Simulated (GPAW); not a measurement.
# Optical response of BeS

Aim: the dielectric function of BeS, and the optical constants that follow from it. The cell comes from an older database entry, whose edges can differ from later determinations, mostly by under a per cent.

Calculated with GPAW 26.7.0; DFT, PBE, plane-wave PAW (GPAW data sets), scalar-relativistic, RPA, optical limit.

The database entry behind the starting cell differs from later determinations by our own check (0.1 to 0.3 % short, probably kX units), so it need not match the best structure at ambient conditions.

## Step 1: The structure

The structure is cubic, space group F-43m (No. 216). Conventional cell: a = 4.850 Å, b = 4.850 Å, c = 4.850 Å, α = 90.00°, β = 90.00°, γ = 90.00°. Nearest to S lie 4 Be at 2.10 Å. Nearest to Be lie 4 S at 2.10 Å. Farther neighbours and most contacts between anions are not listed.

Structure file:

```xyz
2
Lattice="0.0000 2.4250 2.4250 2.4250 0.0000 2.4250 2.4250 2.4250 0.0000" Properties=species:S:1:pos:R:3 pbc="T T T"
S     3.6375    3.6375    3.6375
Be    0.0000    0.0000    0.0000
```

## Step 2: Bands for the response

At the fixed density, many empty bands are solved on the mesh of the response, since the spectrum sums over them.

This step: DFT, PBE, plane-wave PAW (GPAW data sets), scalar-relativistic, bands at fixed density (GPAW 26.7.0).

nscf.py reads:

```python
from ase.dft.bandgap import bandgap
from gpaw import GPAW, FermiDirac

calc = GPAW('gs.gpw').fixed_density(kpts={'size': (12, 12, 12), 'gamma': True}, nbands=34, convergence={'bands': 28},
                                    occupations=FermiDirac(0.001), txt='nscf.txt')
print('gap (eV)', bandgap(calc, output=None)[0])
print('direct gap (eV)', bandgap(calc, direct=True, output=None)[0])
print('top band over the Fermi level (eV)', min(calc.get_eigenvalues(kpt=k)[27] for k in range(len(calc.get_ibz_k_points()))) - calc.get_fermi_level())
calc.write('full.gpw', mode='all')
```

Launch:

```
> OMP_NUM_THREADS=1 python nscf.py
```

Numbers of over 12 decimals in the logs are rounded to 6 here.

What it wrote:

```text
Diagonalizing LCAO Hamiltonian
Converting LCAO to pw mode
convergence criteria:
- Maximum integral of absolute [eigenst]ate change: 4e-08 eV^2 / valence electron
maximum number of iterations: 150

SCF iterations
|iter     |      energy | eigst |  dens |
|iter:   1||             | +3.66 |       |
|iter:   2||             | +2.00 |       |
|iter:   3||             | +0.01 |       |
|iter:   4||             | -1.31 |       |
|iter:   5||             | -2.75 |       |
|iter:   6||             | -3.77 |       |
|iter:   7||             | -5.01 |       |
|iter:   8||             | -5.89 |       |
|iter:   9||             | -6.53 |       |
|iter:  10||             | -7.11 |       |
|iter:  11||             | -7.56c|       |
SCF steps: 11
  __  _  _
 | _ |_)|_||  |
 |__||  | ||/\| - 26.7.0

Versions:
  Python: 3.12.14
  ASE:    3.29.0
  Numpy:  2.5.5
  Scipy:  1.18.1
  Libxc:  7.0.0

Input parameters:
  mode=PW(ecut=500.0),
  convergence={'bands': 28},
  gpts=array([18, 18, 18]),
  kpts=MonkhorstPack(size=(12, 12, 12), gamma=True),
  maxiter=150,
  nbands=34,
  occupations=Occupations(name='fermi-dirac', width=0.001, fixmagmom=False),
  parallel={},
  xc=XC(name='PBE')

--- standard output ---
gap (eV) 3.103316
direct gap (eV) 5.644377
top band over the Fermi level (eV) 39.070479
```

The job ended after 60 s (1 thread of Intel Xeon at 2.50GHz (Skylake/Cascade Lake), shared host; peak memory 0.17 GiB).

Read-outs, printed or worked out from the files:

```
gap on the k-mesh      : 3.103 eV
direct gap on the mesh : 5.644 eV
```

## Step 3: Dielectric function, RPA

Transitions between filled and empty bands, summed over the zone, give the optical response, so mesh, band count and broadening shape it.

The induced potential is part of this response.

This step: DFT, PBE, plane-wave PAW (GPAW data sets), scalar-relativistic, RPA, optical limit (GPAW 26.7.0).

df.py reads:

```python
from gpaw.response.df import DielectricFunction

df = DielectricFunction('full.gpw', frequencies={'type': 'nonlinear', 'domega0': 0.03, 'omega2': 8},
                        ecut=50,
                        eta=0.15,
                        nbands=28,
                        txt='df.txt')
for direction in ['x']:
    df.get_dielectric_function(xc='RPA', direction=direction, filename=f'df_{direction}.csv')
```

Launch:

```
> OMP_NUM_THREADS=1 python df.py
```

What it wrote:

```text
Using integrator: PointIntegrator
NonLinearFrequencyDescriptor(from 0.000 to 64.253 eV, 496 points)
Nonperiodic BCs:  [False False False]
Using integrator: PointIntegrator
NonLinearFrequencyDescriptor(from 0.000 to 64.253 eV, 496 points)
Nonperiodic BCs:  [False False False]

Calculating chi0 body with:
    Ground state adapter containing:
    Number of spins: 1
    Number of kpoints: 1728
    Number of irreducible kpoints: 72
    Number of completely occupied states: 4
    Number of partially occupied states: 4

    Linear response parametrization:
    q_c: [0.0, 0.0, 0.0]
    Number of frequency points: 496
    Planewave cutoff: 50.0
    Number of bands: 28
    Number of planewaves: 15
    Broadening (eta): 0.15

Integrating chi0 body.

Symmetries of q_c:
    Direct symmetries (Uq -> q): 24
    Indirect symmetries (TUq -> q): 24
In total 48 allowed symmetries.

72 groups of equivalent kpoints. 95.833333% reduction.

Integral kind: spectral function

Calculating chi0 optical extensions with:
    Ground state adapter containing:
    Number of spins: 1
    Number of kpoints: 1728
    Number of irreducible kpoints: 72
    Number of completely occupied states: 4
    Number of partially occupied states: 4

    Linear response parametrization:
    Number of frequency points: 496
    Planewave cutoff: 50.0
    Number of bands: 28
    Number of planewaves: 15
    Broadening (eta): 0.15
Integrating chi0 head and wings.

Symmetries of q_c:
    Direct symmetries (Uq -> q): 24
    Indirect symmetries (TUq -> q): 24
In total 48 allowed symmetries.

72 groups of equivalent kpoints. 95.833333% reduction.

Integral kind: spectral function wings
```

The job ended after 12 s (1 thread; peak memory 0.18 GiB).

Read-outs, printed or worked out from the files:

* electronic dielectric constant ε∞, mean over x, y and z (by symmetry where fewer were run): 4.955
* main peak of Im epsilon, first axis: 6.914 eV

Some rows of df_x.csv (energy; Re and Im without local fields; Re and Im with them):

```text
0.000000, 5.668254, 0.000000, 4.954906, 0.000000
0.429336, 5.683776, 0.010907, 4.967294, 0.008703
0.878195, 5.733983, 0.022853, 5.007342, 0.018223
1.347938, 5.826510, 0.036646, 5.081084, 0.029187
1.840057, 5.973265, 0.053539, 5.197875, 0.042568
2.356191, 6.193374, 0.075668, 5.372669, 0.060011
2.898142, 6.519207, 0.107037, 5.630645, 0.084593
3.467895, 7.010062, 0.156168, 6.017673, 0.122832
4.067647, 7.788670, 0.244770, 6.628105, 0.191256
4.699832, 9.167062, 0.448210, 7.700212, 0.346984
5.367152, 12.365014, 1.343332, 10.159459, 1.026091
6.072622, 14.533831, 9.142495, 11.884353, 6.916899
6.819608, 7.640663, 18.796298, 7.120080, 14.314272
7.611886, -2.658495, 15.349946, 0.287265, 11.907777
8.453705, -5.000862, 6.995027, -3.149382, 6.661241
9.349861, -2.845051, 6.187052, -0.920423, 5.459188
10.305790, -3.631713, 2.525244, -2.988370, 3.027052
11.327680, -1.347643, 2.716143, -0.609231, 2.279333
12.422601, -1.901128, 1.644378, -1.308025, 1.925440
13.598673, -1.545688, 1.053911, -1.206680, 1.476251
```

Values under the direct gap are tails of Lorentzian lines. Im ε, E ∥ x against photon energy; read off at these points:

```
photon energy (eV)  Im ε, E ∥ x
              0.00            0
              0.50       0.0102
              1.00       0.0209
              1.50       0.0331
              2.00       0.0475
              2.50       0.0658
              3.00       0.0903
              3.50        0.126
              4.00        0.181
              4.50        0.281
              5.00        0.509
              5.50         1.55
              6.00         6.44
              6.50         11.2
              6.93         14.9
              7.00         14.2
              7.50         11.7
              8.00         8.34
              8.50         6.17
              9.00         5.02
              9.50         5.71
             10.00         4.47
             10.50         2.34
             11.00         1.87
             11.50         2.65
             12.00         2.47
             12.50         1.80
             13.00         1.55
             13.50         1.71
```

Table of Re ε, E ∥ x by photon energy:

```
photon energy (eV)  Re ε, E ∥ x
               0.0         4.95
               0.5         4.97
               1.0         5.02
               1.5         5.11
               2.0         5.25
               2.5         5.43
               3.0         5.69
               3.5         6.04
               4.0         6.54
               4.5         7.29
               5.0         8.52
               5.5         11.1
               6.0         12.1
               6.5         10.6
               7.0         2.94
               7.5         1.44
               8.0        -1.90
               8.5        -3.06
               9.0        -1.33
               9.5        -1.29
              10.0        -3.08
              10.5        -2.50
              11.0        -1.24
              11.5       -0.834
              12.0        -1.15
              12.5        -1.33
              13.0       -0.690
              13.5        -1.20
```

The loss function −Im 1/ε at q → 0, E ∥ x has structure finer than the step of the table below, so its rows give means over 0.5 eV, whole bins alone (the curve runs from 0 to 14.0 eV). Peaks (eV: height): 11.18: 0.429, 13.00: 0.538.

Values under the direct gap are tails of Lorentzian lines. Loss function −Im 1/ε at q → 0, E ∥ x against energy loss; means over each step:

energy loss (eV), loss function −Im 1/ε at q → 0, E ∥ x and a bar:
```
      0.5      0.000 
      1.0      0.001 
      1.5      0.001 
      2.0      0.002 
      2.5      0.002 
      3.0      0.003 
      3.5      0.003 
      4.0      0.004 
      4.5      0.005 
      5.0      0.007 
      5.5      0.014 #
      6.0      0.033 ##
      6.5      0.047 ###
      7.0      0.069 ####
      7.5      0.085 #####
      8.0      0.108 ######
      8.5      0.137 ########
      9.0      0.186 ###########
      9.5      0.166 ##########
     10.0      0.152 #########
     10.5      0.204 ############
     11.0      0.365 ######################
     11.5      0.363 ######################
     12.0      0.337 ####################
     12.5      0.376 ######################
     13.0      0.505 ##############################
     13.5      0.417 #########################
```

Values under the direct gap are tails of Lorentzian lines. The Im ε, E ∥ x by photon energy; read off at these points:

```
photon energy (eV)  without local fields  with local fields
              0.00                     0                  0
              0.50                0.0127             0.0102
              1.00                0.0263             0.0209
              1.50                0.0415             0.0331
              2.00                0.0598             0.0475
              2.50                0.0830             0.0658
              3.00                 0.114             0.0903
              3.50                 0.160              0.126
              4.00                 0.232              0.181
              4.50                 0.362              0.281
              5.00                 0.662              0.509
              5.50                  2.03               1.55
              6.00                  8.57               6.44
              6.50                  15.1               11.2
              6.87                  19.2               14.7
              6.93                  19.2               14.9
              7.00                  18.1               14.2
              7.50                  16.0               11.7
              8.00                  9.97               8.34
              8.50                  6.53               6.17
              9.00                  5.99               5.02
              9.50                  6.14               5.71
             10.00                  3.80               4.47
             10.50                  2.10               2.34
             11.00                  2.05               1.87
             11.50                  2.82               2.65
             12.00                  2.33               2.47
             12.50                  1.52               1.80
             13.00                  1.60               1.55
             13.50                  1.20               1.71
```

Refractive index n and extinction k against photon energy:

```
photon energy (eV)      n        k
               0.0   2.23        0
               0.5   2.23  0.00228
               1.0   2.24  0.00467
               1.5   2.26  0.00731
               2.0   2.29   0.0104
               2.5   2.33   0.0141
               3.0   2.39   0.0189
               3.5   2.46   0.0255
               4.0   2.56   0.0354
               4.5   2.70   0.0521
               5.0   2.92   0.0872
               5.5   3.33    0.232
               6.0   3.59    0.897
               6.5   3.61     1.55
               7.0   2.95     2.40
               7.5   2.57     2.28
               8.0   1.82     2.29
               8.5   1.38     2.23
               9.0   1.39     1.81
               9.5   1.51     1.89
              10.0   1.08     2.06
              10.5  0.680     1.72
              11.0  0.710     1.32
              11.5  0.986     1.34
              12.0  0.886     1.39
              12.5  0.675     1.34
              13.0  0.710     1.09
              13.5  0.667     1.28
```

Optical constants at common wavelengths, from n + ik = √ε:

```
wavelength (nm)     n      k  R (%)     1/α
           1550  2.24  0.004   14.6   33 µm
            800  2.26  0.008   15.0  8.4 µm
            633  2.29  0.010   15.3  5.0 µm
            532  2.32  0.013   15.7  3.3 µm
            405  2.39  0.020   16.9  1.6 µm
            308  2.56  0.036   19.3  680 nm
            193  3.64  1.423   38.2   11 nm
```

Below the direct gap, k and the depth come from the tails of the Lorentzian lines, not from transitions.

Rows near the edge hang on the gap, which this functional as a rule makes too small, and phonon-assisted absorption is left out.

## Step 4: Outcome

- electronic dielectric constant ε∞, mean over x, y and z (by symmetry where fewer were run) (RPA): 4.95
- main peak of Im epsilon, first axis: 6.91 eV

What this shows: At this level (PBE, RPA) BeS has ε∞ = 4.95 and n = 2.24 at 1550 nm, and Im ε peaks at 6.9 eV. On the mesh the gap is 3.10 eV and the least direct gap 5.64 eV, so on this mesh the band edges lie at different points. Local fields change the static value along x from 5.67 to 4.95 (-13 %). Distinct maxima of Im ε, read by a parabola through the highest points, lie at 6.91 eV (15), 7.60 eV (12), 9.65 eV (5.9) and 11.53 eV (2.7). Excitons and phonon-assisted transitions are missing; PBE gaps are as a rule too small, which pulls the onset down and ε∞ up. The sum runs over mesh points, so small or evenly spaced maxima can still be ripples of the mesh.

[Machine, clock and banner lines and Python warnings are left out of the logs.]

[Logs are printed without paths, hosts, clocks, repeated set-up lines and the standing remarks that a program may print on its own settings, such as how far it seeks lower states.]

[Hosts, paths, dates, database ids (printed as entryN), source tags and the programs' standing remarks are cut or masked in the printed files.]
